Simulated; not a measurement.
System: GdInNi4, space group F-43m.

```
Gd In Ni
1.0
     0.00000    3.50502    3.50502
     3.50502    0.00000    3.50502
     3.50502    3.50502    0.00000
Gd In Ni
1 1 4
Direct
  0.00000 0.00000 0.00000
  0.25000 0.25000 0.25000
  0.12835 0.62388 0.62388
  0.62388 0.62388 0.62388
  0.62388 0.62388 0.12835
  0.62388 0.12835 0.62388
```

Computed with an electronic-structure code: PBEsol with U = 6 eV on Gd f; plane-wave spin-polarised DFT, collinear, default PAW files, self-consistent single point. Settings: cutoff 420 eV, 10×10×10 k-mesh, Fermi-Dirac occupations, smearing width 0.15 eV, initial order ferri +++--, supercell matrix ([1, 0, 0], [0, 1, 0], [0, 0, 1]), start orbitals atoms, PAW set soft 2, starting moments 7 0 1 1 -1 -1 μB. The run is spin-polarised. Functional: PBEsol with U = 6 eV on Gd f. The cell is a computed entry of a database, at its computed volume; whether it is the phase that this substance takes at low temperature was not checked, so the results belong to this structure alone. The 4f shell is half filled, so it carries no orbital moment to first order.

What does the calculation give for the site moment?

By Hund's rule a half-filled 4f shell holds seven parallel spins, so Gd carries about 7 μB. The site moments add up to 6.79 μB, near the cell's 6.96 μB; the rest lies between the atoms. Symmetry leaves 3 kinds of site among the 6 atoms, and equivalent atoms carry values of equal size. Of the site moment by atom, the largest in size is 7.05 μB, on Gd1.

Site moment by atom:

```csv
atom,site moment (μB)
Gd1,7.05
In2,0.00
Ni3,-0.06
Ni4,-0.06
Ni5,-0.06
Ni6,-0.06
```

Run time: 2.1 min on 4 threads of Intel Xeon Platinum 8559C (Emerald Rapids), shared host (SCF, PBEsol+U, spin-polarised, GdInNi4, 6 atoms, k-mesh 10×10×10, cutoff 420 eV).

[Logs and program files are shortened in this print: banners, set-up blocks, solver, clock and traceback lines can be left out without a mark of their own.]

[Logs are printed without paths, hosts, clocks, repeated set-up lines and the standing remarks that a program may print on its own settings, such as how far it seeks lower states.]

[Hosts, paths, dates, database ids (printed as entryN), source tags and the programs' standing remarks are cut or masked in the printed files.]

[Where a cell is said to come from a database of computed structures, the database is the Materials Project.]
